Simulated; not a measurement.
# In_Ga (0) in a 80-atom cell of Ga2O3 (R-3c)

How does the lattice of Ga2O3 (R-3c) respond to In_Ga at charge 0, and which states lie at the filling edge? The model is a cell of 80 host atoms with 1 Ga taken out and 1 In put in.

Method: plane-wave PAW DFT, PBEsol and r2SCAN; relaxation and single points of a defect supercell.

## 1. The structure

The cell holds 80 atoms: 31 Ga, 48 O and 1 In. Cell: a = 10.664 Å, b = 10.664 Å, c = 10.664 Å, α = 55.9°, β = 55.9°, γ = 55.9°. It derives from Ga2O3 (space group R-3c). Nearest the centre at fractional (0.572, 0.572, 0.572): In73 at 0.00 Å, O35 at 1.93 Å, O66 at 1.93 Å, O57 at 1.93 Å, O68 at 2.08 Å, O60 at 2.08 Å, O39 at 2.08 Å, Ga74 at 2.84 Å.

As a file:

```xyz
80
Lattice="5.0005 2.8870 8.9651 -5.0005 2.8870 8.9651 0.0000 -5.7741 8.9651" Properties=species:S:1:pos:R:3 pbc="T T T"
Ga    0.0000    0.0000   11.5073
Ga    0.0000    0.0000    8.6642
Ga    0.0000    0.0000    1.9403
Ga    0.0000    0.0000    4.7835
O     0.7571    1.5757    5.6032
O     0.9861   -1.4435    5.6032
O    -1.7432   -0.1322    5.6032
O    -0.7571   -1.5757    7.8445
O     1.7432    0.1322    7.8445
O    -0.9861    1.4435    7.8445
Ga    0.0000   -2.8870   15.9899
Ga    0.0000   -2.8870   13.1467
Ga    0.0000   -2.8870    6.4229
Ga    0.0000   -2.8870    9.2661
O     0.7571   -1.3113   10.0857
O     0.9861   -4.3306   10.0857
O    -1.7432   -3.0192   10.0857
O    -0.7571   -4.4628   12.3270
O     1.7432   -2.7548   12.3270
O    -0.9861   -1.4435   12.3270
Ga   -2.5002    1.4435   15.9899
Ga   -2.5002    1.4435   13.1467
Ga   -2.5002    1.4435    6.4229
Ga   -2.5002    1.4435    9.2661
O    -1.7432    3.0192   10.0857
O    -1.5142    0.0000   10.0857
O    -4.2434    1.3113   10.0857
O    -3.2573   -0.1322   12.3270
O    -0.7571    1.5757   12.3270
O    -3.4863    2.8870   12.3270
Ga   -2.5002   -1.4435   20.4724
Ga   -2.5002   -1.4435   17.6293
Ga   -2.5002   -1.4435   10.9054
Ga   -2.5002   -1.4435   13.7486
O    -1.7432    0.1322   14.5683
O    -1.5142   -2.8870   14.5683
O    -4.2434   -1.5757   14.5683
O    -3.2573   -3.0192   16.8096
O    -0.7571   -1.3113   16.8096
O    -3.4863    0.0000   16.8096
Ga    2.5002    1.4435   15.9899
Ga    2.5002    1.4435   13.1467
Ga    2.5002    1.4435    6.4229
Ga    2.5002    1.4435    9.2661
O     3.2573    3.0192   10.0857
O     3.4863    0.0000   10.0857
O     0.7571    1.3113   10.0857
O     1.7432   -0.1322   12.3270
O     4.2434    1.5757   12.3270
O     1.5142    2.8870   12.3270
Ga    2.5002   -1.4435   20.4724
Ga    2.5002   -1.4435   17.6293
Ga    2.5002   -1.4435   10.9054
Ga    2.5002   -1.4435   13.7486
O     3.2573    0.1322   14.5683
O     3.4863   -2.8870   14.5683
O     0.7571   -1.5757   14.5683
O     1.7432   -3.0192   16.8096
O     4.2434   -1.3113   16.8096
O     1.5142    0.0000   16.8096
Ga    0.0000    2.8870   20.4724
Ga    0.0000    2.8870   17.6293
Ga    0.0000    2.8870   10.9054
Ga    0.0000    2.8870   13.7486
O     0.7571    4.4628   14.5683
O     0.9861    1.4435   14.5683
O    -1.7432    2.7548   14.5683
O    -0.7571    1.3113   16.8096
O     1.7432    3.0192   16.8096
O    -0.9861    4.3306   16.8096
Ga    0.0000    0.0000   24.9550
Ga    0.0000    0.0000   22.1118
In    0.0000    0.0000   15.3880
Ga    0.0000    0.0000   18.2312
O     0.7571    1.5757   19.0508
O     0.9861   -1.4435   19.0508
O    -1.7432   -0.1322   19.0508
O    -0.7571   -1.5757   21.2921
O     1.7432    0.1322   21.2921
O    -0.9861    1.4435   21.2921
```

The host's dielectric constants go in as inputs: (4.48, 4.48, 4.35) for the electrons alone, (13.06, 13.06, 18.86) with the ions, from a response run on this crystal (DFPT, PBEsol) at that run's own cell.

The cell's shortest repeat is 10.0 Å.

## 2. Relaxation, PBEsol

Each atom starts 0.05 Å or so off its site in a random direction: a symmetric start keeps its symmetry, and would miss off-centre moves and Jahn–Teller distortions. Forces are taken at one point at (¼, ¼, ¼).

q0.relax/input.yaml reads:

```yaml
crystal:
  lattice:
    - [2.50024695, 1.44351827, 4.48255119]
    - [-2.50024695, 1.44351827, 4.48255119]
    - [0.0, -2.88703649, 4.48255121]
  atoms:
    - { symbol: Ga, position: [0.85571286, 0.85571286, 0.85571286] }
    - { symbol: Ga, position: [0.64428714, 0.64428714, 0.64428714] }
    - { symbol: Ga, position: [0.14428714, 0.14428714, 0.14428714] }
    - { symbol: Ga, position: [0.35571286, 0.35571286, 0.35571286] }
    - { symbol: O, position: [0.75, 0.44719662, 0.05280338] }
    - { symbol: O, position: [0.44719662, 0.05280338, 0.75] }
    - { symbol: O, position: [0.05280338, 0.75, 0.44719662] }
    - { symbol: O, position: [0.25, 0.55280338, 0.94719662] }
    - { symbol: O, position: [0.94719662, 0.25, 0.55280338] }
    - { symbol: O, position: [0.55280338, 0.94719662, 0.25] }
  supercell: [2, 2, 2]
  defects: [{ substitution: { at: 72, symbol: In } }]
basis:
  ecutwfc: 420
  xc_grid: 2
hamiltonian:
  xc: pbesol
kpoints:
  mp_grid: { grid: [1, 1, 1], shift: [0.25, 0.25, 0.25] }
scf:
  occupations: { method: fixed }
  max_iter: 80
output:
  forces: true
  charged_corrections:
    epsilon: [4.48, 4.48, 4.35]
    static_epsilon: [13.06, 13.06, 18.86]
relax:
  f_tol: 0.02
  max_steps: 80
  random_displacement: { amplitude: 0.05, seed: 1024 }
checkpoint:
  write: "../q0.relax.run"
  compress: false
  write_wavefunctions: true
  write_every: 100000
```

Command:

```sh
$ dft run input.yaml --threads 8 --pin off --max-ram 22609MiB --backend cpu --events-out ev --progress --plain --runs-dir out
```

Numbers of over 12 decimals in the logs are rounded to 6 here.

What it wrote:

```text
[... repeated set-up lines and file paths are left out, and long positions are rounded to six places ...]
Engine: dft, aarch64-unknown-linux-gnu
Pseudopotentials: kind: paw
Pseudopotential: Ga, paw, valence charge 13, recommended cutoff 420 eV (normal), Ga.paw
Pseudopotential: O, paw, valence charge 6, recommended cutoff 420 eV (normal), O.paw
Pseudopotential: In, paw, valence charge 13, recommended cutoff 420 eV (normal), In.paw
Functional definition: PBEsol
  exchange = pbesol_x
  correlation = pbesol_c
Crystal: 80 atoms, lattice volume = 776.554 Å³
Basis set: ecut = 420 eV, 15215 PW (Γ), exchange–correlation on 144×144×144 points (8 copies of the dense FFT grid, shifted against one another)
Bands: 432, of which v1, the nominal top of the filled ones, is band 352 counted from 1 (351 counted from 0)
Symmetry: 1 space group operations
k-points: 1
Non-local potential: Ga, projectors of the file, l = 0: 2, l = 1: 2, l = 2: 3, l = 3: 1
Non-local potential: O, projectors of the file, l = 0: 2, l = 1: 2, l = 2: 1
Non-local potential: In, projectors of the file, l = 0: 2, l = 1: 2, l = 2: 2, l = 3: 2
PAW form: soft (Blöchl's): semilocal exchange-correlation on the pseudo side does not see the compensation charge
PAW frozen core: Ga, regenerated for the run's functional, and the local potential with it (the file was generated under x = pbe(κ = 0.804, μ = 0.219515), c = pbe(β = 0.066725))
PAW frozen core: O, regenerated for the run's functional, and the local potential with it (the file was generated under x = pbe(κ = 0.804, μ = 0.219515), c = pbe(β = 0.066725))
PAW frozen core: In, regenerated for the run's functional, and the local potential with it (the file was generated under x = pbe(κ = 0.804, μ = 0.219515), c = pbe(β = 0.066725))
PAW one-centre angular grid: Ga, 590 points (default); XC on 64 Gauss nodes
PAW one-centre angular grid: O, 110 points (default); XC on 64 Gauss nodes
PAW one-centre angular grid: In, 590 points (default); XC on 64 Gauss nodes
Initial density: superposition of atomic densities (neutral atoms: chi_scale 0, normalization atom), corrected by the library's trained network
Initial wavefunctions: pseudopotential atomic-orbital guess
Functional: x = pbesol(κ = 0.804, μ = 0.123457), c = pbesol(β = 0.046)
SCF iter   1: F=—  HF=-148512.470980 eV  |F-HF|=—  |Δ(HF+E_count)|=         —  Δρ=1.66e-2  dr2=1.58e0  ethr=1.77e-3  ⟨swp⟩=4.0  Hψ=1247  notcnv=0  defer=78
preconditioner: auto → Resta (q_TF=auto, 2.684 Å⁻¹)  ε∞=4.9  [insulator: Δε(μ)=2.935 eV  Ē_g=17.955 eV  n_scr=276 (ndim 8)  ℏωp=35.4 eV  f_vac=0.015  ε∞_Penn≈4.9]
SCF iter   2: F=—  HF=-148511.998297 eV  |F-HF|=—  |Δ(HF+E_count)|=   4.73e-1  Δρ=2.21e-3  dr2=2.15e-2  ethr=2.24e-4  ⟨swp⟩=2.0  Hψ=603  notcnv=0  defer=78
SCF iter   3: F=—  HF=-148511.997434 eV  |F-HF|=—  |Δ(HF+E_count)|=   8.62e-4  Δρ=1.08e-3  dr2=5.17e-3  ethr=3.05e-6  ⟨swp⟩=2.0  Hψ=663  notcnv=0  defer=78
SCF iter   4: F=—  HF=-148511.997439 eV  |F-HF|=—  |Δ(HF+E_count)|=   4.99e-6  Δρ=4.28e-4  dr2=9.21e-4  ethr=7.34e-7  ⟨swp⟩=2.0  Hψ=635  notcnv=0  defer=78
SCF iter   5: F=—  HF=-148511.997082 eV  |F-HF|=—  |Δ(HF+E_count)|=   3.57e-4  Δρ=9.41e-5  dr2=6.35e-5  ethr=1.31e-7  ⟨swp⟩=2.0  Hψ=661  notcnv=0  defer=78
SCF iter   6: F=-148511.997121 eV  HF=-148511.997122 eV  |F-HF|=1.08e-6  |Δ(HF+E_count)|=   4.01e-5  Δρ=2.86e-5  dr2=4.74e-6  ethr=1.42e-9  ⟨swp⟩=4.0  Hψ=1407  notcnv=0
SCF 1 converged in 6 iterations: F = -148511.997121 eV  dr2 = 4.74e-6
  greatest PAW one-centre occupation: 0.998 electrons in one spin orbital (limit 2), on the Ga atom at site 40 (counted from 0), in its partial waves of l = 2
relax step   1: F+E_penalty+E_count = -148511.99712122 eV  Δ(F+E_penalty+E_count) = +0.000e0 eV  max|allowed force component| = 2.704e0 eV/Å  Δτ_max = 0.0000 Å  (6 SCF iters, dr2 threshold 1.00e-5 eV, accepted)
[... the SCF cycles and remarks between the steps are left out from here to the last step ...]
relax step   2: F+E_penalty+E_count = -148513.85798068 eV  Δ(F+E_penalty+E_count) = -1.861e0 eV  max|allowed force component| = 7.086e-1 eV/Å  Δτ_max = 0.1024 Å  (6 SCF iters, dr2 threshold 1.00e-4 eV, accepted)
relax step   3: F+E_penalty+E_count = -148514.37403609 eV  Δ(F+E_penalty+E_count) = -5.161e-1 eV  max|allowed force component| = 1.103e-1 eV/Å  Δτ_max = 0.0527 Å  (6 SCF iters, dr2 threshold 3.14e-5 eV, accepted)
relax step   4: F+E_penalty+E_count = -148514.38148284 eV  Δ(F+E_penalty+E_count) = -7.447e-3 eV  max|allowed force component| = 1.207e-2 eV/Å  Δτ_max = 0.0096 Å  (6 SCF iters, dr2 threshold 7.61e-7 eV, accepted)
iter 1 solved again at ethr=1.01e-10 eV; its pass at ethr=3.10e-3 eV (dr2=7.11e-7 eV) is discarded
SCF iter   1: F=—  HF=-148514.381450 eV  |F-HF|=—  |Δ(HF+E_count)|=         —  Δρ=9.75e-6  dr2=7.11e-7  ethr=1.01e-10  ⟨swp⟩=1.0  Hψ=1087  notcnv=0  defer=74
SCF iter   2: F=—  HF=-148514.381483 eV  |F-HF|=—  |Δ(HF+E_count)|=   3.35e-5  Δρ=4.02e-6  dr2=1.76e-7  ethr=1.01e-10  ⟨swp⟩=2.0  Hψ=703  notcnv=0  defer=74
SCF iter   3: F=-148514.381483 eV  HF=-148514.381483 eV  |F-HF|=1.18e-8  |Δ(HF+E_count)|=  5.82e-10  Δρ=2.49e-6  dr2=7.34e-8  ethr=1.42e-11  ⟨swp⟩=3.0  Hψ=1092  notcnv=0
SCF 5 converged in 3 iterations: F = -148514.381483 eV  dr2 = 7.34e-8
relax step   5: F+E_penalty+E_count = -148514.38148317 eV  Δ(F+E_penalty+E_count) = -3.305e-7 eV  max|allowed force component| = 1.205e-2 eV/Å  Δτ_max = 0.0000 Å  (3 SCF iters, accepted)
NSCF: frozen V_eff on 1 k-points
the band table was solved once a step of the walk had ended and its energy, with any forces and stress, was formed, with the checks that follow a solve (1634 applications of the Hamiltonian). They found nothing against the state; [...]
SCF converged after 3 iterations
Free energy (F): -148514.381483 eV
Harris-Foulkes:  -148514.381483 eV  (|F-HF|=1.18e-8)
Internal energy: -148514.381483 eV  (E = F + TS)
E sigma→0 (E₀):  -148514.381483 eV
Fermi energy:    9.073162 eV
--- Per-component energies (eV) ---
  E_band       = 61.896766
  E_kinetic    = 12294.584757
  E_local      = -67407.241625  (includes V_loc(G=0)·N_el)
  E_nonlocal   = 16174.958158
  E_hartree    = 30333.410103
  E_xc         = -5792.690249
  E_vxc        = -6350.521392  (∫ρ·V_xc dr)
  E_paw        = -72159.800348  (= ΣΔE_a)
  E_vpaw       = -15316.816985  (= ΣTr[D̂ρ^β])
  E_aug_tail   = 0.116227  (compensation charges beyond the density's cutoff)
  E_ewald      = -61986.400541
  E_core_change = 28.682035  (= ΣΔE_core)
  E_smearing   = -0.000000  (= −TS)
  E_closure    = 0.000000  (closes the sum)
  Σ components = -148514.381483   (vs F -148514.381483, Δ=0.00e0)
--- Forces (eV/Å), atoms counted from 1 ---
  atom   1  Ga     0.00125932    -0.00071493     0.00789039
  atom   2  Ga    -0.00001609    -0.00182976    -0.00364570
  [... 8 atoms left out ...]
  atom  11  Ga    -0.00986921     0.00132834     0.00100238
  [... 9 atoms left out ...]
  atom  21  Ga     0.00441593    -0.00800485     0.00345362
  [... 13 atoms left out ...]
  atom  35  O     -0.01013650    -0.00284958    -0.01097621
  [... 3 atoms left out ...]
  atom  39  O     -0.00008366    -0.00096075     0.00295409
  [... 17 atoms left out ...]
  atom  57  O      0.01204504     0.00256298    -0.00562924
  [... 2 atoms left out ...]
  atom  60  O      0.00398098    -0.00036246     0.00299153
  [... 5 atoms left out ...]
  atom  66  O     -0.00112839     0.00434196    -0.01060814
  [... 1 atom left out ...]
  atom  68  O      0.00339424     0.00484349     0.00392850
  [... 4 atoms left out ...]
  atom  73  In    -0.00497124    -0.00192890     0.00314377
  atom  74  Ga    -0.00203536    -0.00644966    -0.01027138
  [... 6 atoms left out ...]
  max |Σ_I F_I| component: 1.08e-4 eV/Å
--- Band table (eV) ---
  k-point 0: bands = ["-9.7467", "-9.2804", "-8.9512", "-8.9433", [... 424 left out ...] "20.8092", "20.8571", "20.8927", "20.8965"]
--- Relaxed structure (5 steps of the walk, 5 accepted, 0 SCFs on fresh bases) ---
  F+E_penalty+E_count = -148514.38148317 eV   max|allowed force component| = 1.205e-2 eV/Å
  atoms:
    - { symbol: Ga, position: [0.427954, 0.428045, 0.427492] }
    - { symbol: Ga, position: [0.322706, 0.322818, 0.322221] }
    [... 8 atoms left out ...]
    - { symbol: Ga, position: [0.426462, 0.424729, 0.933106] }
    [... 9 atoms left out ...]
    - { symbol: Ga, position: [0.424670, 0.933682, 0.425928] }
    [... 13 atoms left out ...]
    - { symbol: O, position: [0.358357, 0.737916, 0.524079] }
    [... 3 atoms left out ...]
    - { symbol: O, position: [0.472194, 0.622989, 0.785235] }
    [... 17 atoms left out ...]
    - { symbol: O, position: [0.524363, 0.358470, 0.737495] }
    [... 2 atoms left out ...]
    - { symbol: O, position: [0.785659, 0.472256, 0.622518] }
    [... 5 atoms left out ...]
    - { symbol: O, position: [0.737939, 0.524567, 0.357882] }
    [... 1 atom left out ...]
    - { symbol: O, position: [0.622882, 0.785783, 0.471781] }
    [... 4 atoms left out ...]
    - { symbol: In, position: [0.569136, 0.569162, 0.568652] }
    - { symbol: Ga, position: [0.678168, 0.678258, 0.677701] }
    [... 6 atoms left out ...]
```

It took 60 s on 8 threads of Arm Neoverse V2, shared host; peak memory 2.3 GiB.

The steps of the relaxation:

```tsv
step	energy less that of the first step (eV)	largest force component (eV/Å)
1	0.0000	2.7045
2	-1.8609	0.7086
3	-2.3769	0.1103
4	-2.3844	0.0121
5	-2.3844	0.0120
```

The atoms that moved most (Å, from the sites as typed, ahead of the random displacement, the mean shift of all atoms taken out):

```tsv
atom	dx	dy	dz	length
O66	0.081	0.132	-0.038	0.160
O57	0.073	-0.136	-0.038	0.159
O35	-0.154	0.004	-0.038	0.159
O68	-0.057	0.029	0.052	0.083
O60	0.053	0.035	0.052	0.082
O39	0.003	-0.063	0.052	0.082
In73	0.000	0.000	-0.081	0.081
Ga34	-0.033	-0.030	-0.026	0.051
```

The largest force component ends at 0.0120 eV/Å, within the tolerance of 0.02 eV/Å. The energy fell by 2.38 eV, counted from the randomly displaced start.

Neighbours of In73 at the end:

```tsv
atom	distance (Å)
O35	2.055
O66	2.055
O57	2.055
O60	2.208
O39	2.209
O68	2.209
Ga74	2.933
Ga41	3.014
Ga11	3.014
Ga21	3.015
```

[end of part 1 of 2]

[Logs are printed without paths, hosts, clocks, repeated set-up lines and the standing remarks that a program may print on its own settings, such as how far it seeks lower states.]

[Hosts, paths, dates, database ids (printed as entryN), source tags and the programs' standing remarks are cut or masked in the printed files.]

[A defect's name tells the site on which it was built; relaxed atoms can leave that site.]

[For some hosts the program warned that the k-mesh of the response run may be too coarse for force constants and the static dielectric constant; such warnings are not shown here.]
